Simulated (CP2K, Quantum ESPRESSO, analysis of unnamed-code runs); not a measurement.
# SnO2 (P4_2/mnm):V_O, a ladder of methods on one cell (CP2K)

We place the charge-transition levels of V_O in SnO2 (P4_2/mnm) with atom-centred orbitals, then repeat the energies at other levels of method to see what holds. Model: a cell of 72 host atoms with 1 O taken out.

Calculated with CP2K 2026.2; CP2K Gaussian and plane waves DFT, PBEsol, SR-DZVP basis, GTH potentials; charged supercells in a uniform background, point-charge correction with alignment at far sites; energies and band edges count from a defect-free reference that was run again at each level.

**Measured values to reproduce.**

“Tunable Transparent Conductors Based on SnO2: Theoretical and Experimental Studies of Codoping” (2024, pmc:11656248) quotes from earlier work for SnO2, rutile (undoped SnO2, value from earlier experiment): band gap (band gap of undoped SnO2, quoted experimental value) about 3.6 eV [Literature value quoted in passing in the theory part as a benchmark; sample form …].

### 1. Starting point

The cell holds 71 atoms: 24 Sn and 47 O. Cell: a = 9.530 Å, b = 9.530 Å, c = 9.622 Å, α = 90.0°, β = 90.0°, γ = 90.0°. It derives from SnO2 (space group P4_2/mnm). Nearest the centre at fractional (0.402, 0.596, 0.501): Sn25 at 2.09 Å, Sn67 at 2.10 Å, Sn61 at 2.10 Å, O44 at 2.62 Å, O28 at 2.94 Å, O12 at 2.94 Å, O18 at 2.95 Å, O34 at 2.95 Å.

Known beforehand: the electronic dielectric constant, (4.78, 4.78, 4.97), and the static one, (13.78, 13.78, 10.42), from a response run on this crystal (DFPT, PBEsol, Quantum ESPRESSO) at that run's own cell.

The cell's shortest repeat is 9.5 Å.

The lattice is that of the generated start and is not relaxed at this level, so the cell is under some stress. The defect cells started from host positions that belonged to a slightly different cell and were relaxed from there (far atoms can keep part of that offset, which is not corrected); the defect-free reference was therefore run again, with its atoms relaxed in this cell from the symmetric sites after random displacements of about 0.02 Å, and all energies, band edges, site potentials and the largest displacements by state count from it. The distances above are those of the first positions.

### 2. Band edges

Levels are counted from the valence top, which comes from the defect-free supercell, zone centre alone; the energy of the host comes from the defect-free supercell at the defects' own k-points, so that the host's part of the sampling error cancels.

The reference run again (same program, basis, grids and k-point as the defect cells; input and log not shown here) gives a total energy of -23162.550 eV, 3.817 eV below the mismatched cell, a highest filled level at 4.792 eV and a lowest empty one at 5.567 eV on its own zero.

The gap at this level is 0.78 eV. The plane-wave run of the sampling test gives 0.91 eV with the same functional, on its own k-points and positions; whether basis, potentials, k-points or positions make the difference was not traced.

Test of the sampling: at the zone centre alone the host's energy lies 17 meV an atom above its value on a dense mesh of the primitive cell, both taken in plane waves, close enough for the relaxations, while formation energies at this sampling may be off by a tenth of an eV or more.

### 3. Relaxing each charge state

Each state starts from the atoms near the defect displaced at random, so that no symmetry of the ideal site is imposed. An odd electron count needs spin polarisation, and the total moment is held fixed to keep the state apart from its neighbours in spin. Basis functions without a nucleus stand at the vacant site, for electrons that may collect there. Charge −1 is shown in full.

File defect.inp:

```
&GLOBAL
  PROJECT defect
  RUN_TYPE GEO_OPT
  PRINT_LEVEL LOW
&END GLOBAL
&FORCE_EVAL
  METHOD QS
  &DFT
    BASIS_SET_FILE_NAME BASIS_MOLOPT
    POTENTIAL_FILE_NAME GTH_POTENTIALS
    UKS T
    MULTIPLICITY 2
    CHARGE -1
    &MGRID
      CUTOFF 500
      REL_CUTOFF 45
      NGRIDS 5
    &END MGRID
    &QS
      METHOD GPW
      EPS_DEFAULT 1.0E-10
      EXTRAPOLATION USE_PREV_P
    &END QS
    &SCF
      SCF_GUESS ATOMIC
      EPS_SCF 1.0E-5
      MAX_SCF 150
      ADDED_MOS 16 16
      CHOLESKY OFF
      EPS_EIGVAL 1.0E-7
      &DIAGONALIZATION ON
        ALGORITHM STANDARD
      &END DIAGONALIZATION
      &MIXING ON
        METHOD BROYDEN_MIXING
        ALPHA 0.2
        BETA 1.5
        NBUFFER 8
      &END MIXING
      &SMEAR ON
        METHOD FERMI_DIRAC
        ELECTRONIC_TEMPERATURE [K] 116.045
        FIXED_MAGNETIC_MOMENT 1
      &END SMEAR
    &END SCF
    &XC
      &XC_FUNCTIONAL
        &GGA_X_PBE_SOL
        &END GGA_X_PBE_SOL
        &GGA_C_PBE_SOL
        &END GGA_C_PBE_SOL
      &END XC_FUNCTIONAL
    &END XC
    &PRINT
      &KPOINTS ON
      &END KPOINTS
      &MULLIKEN ON
        &EACH
          QS_SCF 0
          GEO_OPT 0
          CELL_OPT 0
          MD 0
        &END EACH
        ADD_LAST NUMERIC
      &END MULLIKEN
      &MO ON
        ENERGIES T
        OCCUPATION_NUMBERS T
        &EACH
          QS_SCF 0
          GEO_OPT 0
          CELL_OPT 0
          MD 0
        &END EACH
        ADD_LAST NUMERIC
      &END MO
      &E_DENSITY_CUBE ON
        STRIDE 2 2 2
        &EACH
          QS_SCF 0
          GEO_OPT 0
          CELL_OPT 0
          MD 0
        &END EACH
        ADD_LAST NUMERIC
      &END E_DENSITY_CUBE
      &V_HARTREE_CUBE ON
        STRIDE 2 2 2
        &EACH
          QS_SCF 0
          GEO_OPT 0
          CELL_OPT 0
          MD 0
        &END EACH
        ADD_LAST NUMERIC
      &END V_HARTREE_CUBE
    &END PRINT
  &END DFT
  &SUBSYS
    &CELL
      A 9.5296360000 0.0000000000 0.0000000000
      B 0.0000000000 9.5296360000 0.0000000000
      C 0.0000000000 0.0000000000 9.6224994000
      PERIODIC XYZ
    &END CELL
    &COORD
      Sn  2.3569346667 2.3731520694 1.5538799306
      Sn  -0.0424703333 -0.0460779306 -0.0973150694
      O   0.8865816667 3.8622940694 1.5423259306
      O   3.8202516667 0.8783390694 1.5418909306
      O   1.4348086667 1.4427070694 -0.0853460694
      O   3.2903126667 3.2966510694 -0.0850080694
      Sn  2.3085097052 2.3721757339 4.8383257353
      Sn  -0.0419473333 -0.0454579306 3.1826549306
      O   0.8942061396 3.8158069438 4.8027280099
      O   3.8208886667 0.8795110694 4.8221219306
      O   1.4346306667 1.4430370694 3.1946309306
      O   3.2593218379 3.2730634676 3.1579435113
      Sn  2.3573296667 2.3730230694 8.1139739306
      Sn  -0.0414393333 -0.0454719306 6.4621509306
      O   0.8856826667 3.8606980694 8.1028009306
      O   3.8200866667 0.8784050694 8.1016219306
      O   1.4330496667 1.4435660694 6.4740329306
      O   3.2989679108 3.2460472913 6.4642932961
      Sn  2.3641898973 7.1239247781 1.5780293984
      Sn  -0.0495013333 4.7801080694 -0.0966500694
      O   0.8876456667 8.6474510694 1.5422639306
      O   3.9197552379 5.7066278325 1.5218985440
      O   1.4567406667 6.2303590694 -0.0826950694
      O   3.3033746667 8.0868140694 -0.0830710694
      Sn  2.3849896957 7.2134762745 4.8340100002
      Sn  -0.0392439940 4.7721817080 3.1345190708
      O   0.9120617278 8.6578083593 4.8633413669
      O   1.4375262097 6.1883743099 3.1766962631
      O   3.2579822323 8.0760805174 3.1845102532
      Sn  2.4102739489 7.1851553742 8.0877506610
      Sn  -0.0618326974 4.8048322232 6.5044979934
      O   0.8873726667 8.6472030694 8.1016049306
      O   3.8512880332 5.6752565392 8.0998192075
      O   1.4698389556 6.2746927339 6.4596710238
      O   3.2984558691 8.0540538542 6.5143014267
      Sn  7.1771496667 2.3628770694 1.5571649306
      Sn  4.7598206667 -0.0363959306 -0.0966010694
      O   5.6762496541 3.8203086879 1.4946178647
      O   8.6613156667 0.8836410694 1.5422669306
      O   6.2421386667 1.4415660694 -0.0817510694
      O   8.0964386667 3.3019380694 -0.0814940694
      Sn  7.1772086667 2.3618560694 4.8369829306
      Sn  4.7688834094 0.0128966764 3.1791456306
      O   5.6257208402 3.8201555064 4.8269261149
      O   8.6613746667 0.8833460694 4.8218659306
      O   6.2426436667 1.4412860694 3.1972749306
      O   8.0971056667 3.3019660694 3.1979789306
      Sn  7.1771456667 2.3617250694 8.1167169306
      Sn  4.7831608086 -0.0398203648 6.4186078058
      O   5.6412108247 3.8028078872 8.0666718113
      O   8.6614126667 0.8835420694 8.1022559306
      O   6.2427586667 1.4407480694 6.4772209306
      O   8.0963216667 3.3018730694 6.4780799306
      Sn  7.1651766667 7.1761890694 1.5555389306
      Sn  4.7726776667 4.7650420694 -0.0957230694
      O   5.6803256667 8.6490590694 1.5429559306
      O   8.6658936667 5.7181870694 1.5428659306
      O   6.2567366667 6.2318250694 -0.0847280694
      O   8.0979846667 8.0998630694 -0.0846990694
      Sn  7.2040707194 7.2119440094 4.8380587817
      Sn  4.7352636399 4.7839356329 3.1544918097
      O   5.7087251284 8.6218599376 4.8530218647
      O   8.6665386667 5.7181510694 4.8223079306
      O   6.2478825333 6.1830003540 3.1987372467
      O   8.0980766667 8.0996840694 3.1952699306
      Sn  7.1661956667 7.1770530694 8.1143819306
      Sn  4.7711795817 4.7795018235 6.5107686754
      O   5.6793596667 8.6485930694 8.1018659306
      O   8.6661416667 5.7183940694 8.1015189306
      O   6.2884749241 6.2285634754 6.4379626617
      O   8.0986716667 8.0998410694 6.4750839306
      Og 3.8349856667 5.6761880694 4.8256289306
    &END COORD
    &KIND Og
      ELEMENT O
      BASIS_SET DZVP-MOLOPT-SR-GTH-q6
      GHOST T
    &END KIND
    &KIND Sn
      BASIS_SET DZVP-MOLOPT-SR-GTH-q4
      POTENTIAL GTH-PBE-q4
    &END KIND
    &KIND O
      BASIS_SET DZVP-MOLOPT-SR-GTH-q6
      POTENTIAL GTH-PBE-q6
    &END KIND
    &PRINT
      &ATOMIC_COORDINATES ON
      &END ATOMIC_COORDINATES
      &CELL ON
      &END CELL
    &END PRINT
  &END SUBSYS
  &PRINT
    &FORCES ON
    &END FORCES
  &END PRINT
&END FORCE_EVAL
&MOTION
  &GEO_OPT
    OPTIMIZER BFGS
    MAX_ITER 80
    MAX_FORCE [eV*angstrom^-1] 0.04
    RMS_FORCE [eV*angstrom^-1] 0.04
    MAX_DR 5.0E-2
    RMS_DR 3.0E-2
  &END GEO_OPT
  &CONSTRAINT
    &FIXED_ATOMS
      LIST 72
    &END FIXED_ATOMS
  &END CONSTRAINT
  &PRINT
    &TRAJECTORY ON
    &END TRAJECTORY
    &CELL ON
    &END CELL
    &FORCES ON
    &END FORCES
    &RESTART OFF
    &END RESTART
    &RESTART_HISTORY OFF
    &END RESTART_HISTORY
  &END PRINT
&END MOTION
```

Run with:

```console
OMP_NUM_THREADS=1 cp2k.psmp -i defect.inp -o defect.out
```

Numbers of over 12 decimals in the logs are rounded to 6 here.

The log of the run:

```text
CP2K| version string:                                       CP2K version 2026.2
 CP2K| Input file name                                                defect.inp

[...]
GLOBAL| Basis set file name                                        BASIS_MOLOPT
 GLOBAL| Potential file name                                      GTH_POTENTIALS
[...]
GLOBAL| Project name                                                     defect
 GLOBAL| Run type                                                        GEO_OPT
[...]
GLOBAL| Total number of message passing processes                             1
 GLOBAL| Number of threads for this process                                    1
[...]
CELL| Volume [angstrom^3]:                                           873.857298
 CELL| Vector a [angstrom]:       9.530     0.000     0.000   |a| =     9.529636
 CELL| Vector b [angstrom]:       0.000     9.530     0.000   |b| =     9.529636
 CELL| Vector c [angstrom]:       0.000     0.000     9.622   |c| =     9.622499
 CELL| Angle (b,c), alpha [degree]:                                    90.000000
 CELL| Angle (a,c), beta  [degree]:                                    90.000000
 CELL| Angle (a,b), gamma [degree]:                                    90.000000
 CELL| Numerically orthorhombic:                                             YES
 CELL| Periodicity                                                           XYZ

[...]
TOTAL NUMBERS AND MAXIMUM NUMBERS

  Total number of            - Atomic kinds:                                   3
                             - Atoms:                                         72
                             - Shell sets:                                    72
                             - Shells:                                       360
                             - Primitive Cartesian functions:                360
                             - Cartesian basis functions:                   1008
                             - Spherical basis functions:                    936

  Maximum angular momentum of- Orbital basis functions:                        2
                             - Local part of the GTH pseudopotential:          2
                             - Non-local part of the GTH pseudopotential:      4

 MODULE QUICKSTEP: ATOMIC COORDINATES IN ANGSTROM

   Atom Kind Element         X             Y             Z       Z(eff)     Mass
[... as in the input ...]

 SCF PARAMETERS         Density guess:                                    ATOMIC
                        --------------------------------------------------------
                        max_scf:                                             150
                        max_scf_history:                                       0
                        max_diis:                                              4
                        --------------------------------------------------------
                        eps_scf:                                        1.00E-05
                        eps_scf_history:                                0.00E+00
                        eps_diis:                                       1.00E-01
                        eps_eigval:                                     1.00E-07
                        --------------------------------------------------------
                        level_shift [a.u.]:                             0.000000
                        added MOs                                        16   16
                        --------------------------------------------------------
                        Mixing method:                            BROYDEN_MIXING
                                                charge density mixing in g-space
                        --------------------------------------------------------
                        Smear method:                                FERMI_DIRAC
                        Electronic temperature [K]:                        116.0
[...]
Spin 2

 Number of electrons:                                                        189
 Number of occupied orbitals:                                                189
 Number of molecular orbitals:                                               205

 Number of orbital functions:                                                936
 Number of independent orbital functions:                                    936

 SCF WAVEFUNCTION OPTIMIZATION

  Step     Update method    Convergence         Total energy    Change
  ------------------------------------------------------------------------------
     1 Broy./Diag. 0.20E+00     0.00001459      -834.9778031589 -8.35E+02
     2 Broy./Diag. 0.20E+00     0.00000303      -834.9777902545  1.29E-05

  *** SCF run converged in     2 steps ***

  Electronic density on regular grids:       -378.9999999979        0.0000000021
  Core density on regular grids:              377.9999999500       -0.0000000500
  Total charge density on r-space grids:       -1.0000000479
  Total charge density g-space grids:          -1.0000000479

  Overlap energy of the core charge distribution:               1.85706e-06
  Self energy of the core charge distribution:              -2130.780328
  Core Hamiltonian energy:                                    598.308541
  Hartree energy:                                             888.196405
  Exchange-correlation energy:                               -190.702411
  Electronic entropic energy:                                  -0.000000
  Fermi energy:                                                 0.253060

  Total energy:                                              -834.977790
  Total energy (extrapolated to T->0):                       -834.977790

 MO| ALPHA EIGENVALUES AND OCCUPATION NUMBERS
 MO|
 MO|  Index      Eigenvalue [a.u.]        Eigenvalue [eV]             Occupation
 [... lower levels ...]
 MO|    181               0.145287               3.953463               1.000000
 MO|    182               0.147008               4.000291               1.000000
 MO|    183               0.148346               4.036689               1.000000
 MO|    184               0.150030               4.082537               1.000000
 MO|    185               0.150304               4.089976               1.000000
 MO|    186               0.150425               4.093272               1.000000
[...]
MO| Sum:                                                             190.000000
 MO| E(Fermi):            0.271265 a.u.          7.381493 eV
 MO| Band gap:            0.044950 a.u.          1.223145 eV

 MO| BETA EIGENVALUES AND OCCUPATION NUMBERS
 MO|
 MO|  Index      Eigenvalue [a.u.]        Eigenvalue [eV]             Occupation
 [... lower levels ...]
[...]
MO|    203               0.361767               9.844190               0.000000
 MO|    204               0.362806               9.872453               0.000000
 MO|    205               0.379155              10.317333               0.000000
 MO| Sum:                                                             189.000000
 MO| E(Fermi):            0.234855 a.u.          6.390722 eV
 MO| Band gap:            0.067625 a.u.          1.840161 eV

  Integrated spin density:                                          1.0000000000
  Integrated absolute spin density:                                 1.0755257482

 The sum of alpha and beta density is written in Cube    file format to the file:

 defect-ELECTRON_DENSITY-1_12.cube

 The spin density is written in Cube    file format to the file:

 defect-SPIN_DENSITY-1_12.cube

 !-----------------------------------------------------------------------------!
                     Mulliken Population Analysis

 #  Atom  Element  Kind  Atomic population (alpha,beta) Net charge  Spin moment
       1     Sn       1         1.198797     1.180124     1.621079     0.018672
       2     Sn       1         1.214263     1.174379     1.611358     0.039884
       3     O        2         3.415991     3.419345    -0.835337    -0.003354
       4     O        2         3.415564     3.416815    -0.832379    -0.001250
       5     O        2         3.415264     3.419295    -0.834559    -0.004031
       6     O        2         3.416381     3.418471    -0.834851    -0.002090
[...]
70     O        2         3.424827     3.397522    -0.822349     0.027305
      71     O        2         3.417559     3.420103    -0.837662    -0.002543
      72     O        3         0.106649     0.022985    -0.129634     0.083665
 # Total charge and spin      190.000000   189.000000    -1.000000     1.000000

 !-----------------------------------------------------------------------------!

 ENERGY| Total FORCE_EVAL ( QS ) energy [hartree]           -834.977790
```

It took 1.5 h on 1 thread of Arm Neoverse V1, shared host; peak memory 2.9 GiB.

The trajectory file begins after the first move, so step 0 below is not the start; the moves count from the displaced start. The last entry is the final structure solved once more.

Step by step:

```csv
step,energy less that of the first step (eV)
0,0.0000
1,-0.5913
2,-0.7102
3,-0.7367
4,-0.7490
5,-0.7566
6,-0.7620
7,-0.7669
8,-0.7711
9,-0.7751
10,-0.7776
11,-0.7793
12,-0.7789
```

The atoms that moved most (Å, the mean shift of all atoms taken out):

```csv
atom,dx,dy,dz,length
O29,0.133,-0.089,0.038,0.165
O34,0.077,-0.131,-0.059,0.163
O35,0.091,-0.066,-0.115,0.160
O38,-0.025,0.008,0.147,0.150
Sn67,-0.057,0.021,-0.118,0.133
O32,0.043,-0.049,-0.111,0.129
Sn31,0.063,-0.055,-0.099,0.129
O28,0.112,-0.046,0.043,0.128
```

The atoms nearest to the centre after the run:

```csv
atom,distance (Å)
Sn67,1.995
Sn61,2.029
Sn25,2.073
O44,2.580
O34,2.814
O35,2.825
O28,2.837
O29,2.848
O18,2.879
O70,2.897
O12,2.902
```

Energies on the run's own zero. States near gap, by row:

```csv
spin,k,band,energy (eV),filled by count
up,0,186,4.093,1
up,0,187,4.124,1
up,0,188,4.674,1
up,0,189,4.702,1
up,0,190,6.477,1
up,0,191,7.7,0
up,0,192,7.847,0
up,0,193,8.7,0
up,0,194,8.723,0
down,0,185,4.099,1
down,0,186,4.107,1
down,0,187,4.134,1
down,0,188,4.688,1
down,0,189,4.869,1
down,0,190,6.71,0
down,0,191,7.787,0
down,0,192,8.03,0
down,0,193,8.727,0
```

The states that were run, at the zone centre alone, on 1 thread of Arm Neoverse V1, shared host:

```csv
charge,moment (μB),outcome,structures computed,largest displacement of a host atom from its site (Å),lowest empty less highest filled level (eV),time
0,0,converged,11,0.12,1.98,32 min
+2,0,converged,20,0.22,0.48,58 min
+1,1,not converged,-,-,-,61 min
−1,1,converged,13,0.10,0.23,1.5 h
```

Against the host's sites the lattice moves most at charge +2 (0.22 Å); the smallest move among the states is 0.10 Å.

(Continued in part 2 of 2.)

[Logs are printed without paths, hosts, clocks, repeated set-up lines and the standing remarks that a program may print on its own settings, such as how far it seeks lower states.]

[Hosts, paths, dates, database ids (printed as entryN), source tags and the programs' standing remarks are cut or masked in the printed files.]

[For some hosts the program warned that the k-mesh of the response run may be too coarse for force constants and the static dielectric constant; such warnings are not shown here.]

[Charge tables in the logs are Mulliken or Hirshfeld populations, whose sizes and signs can differ; where basis functions stand at a vacancy, SIESTA counts their charge against the missing atom's valence.]

[In relaxation paths of CP2K, step 0 can be the structure after the first move, since the trajectory file begins there, and the last row can be the final structure solved once more.]

[This study's Quantum ESPRESSO runs used version 7.5.]
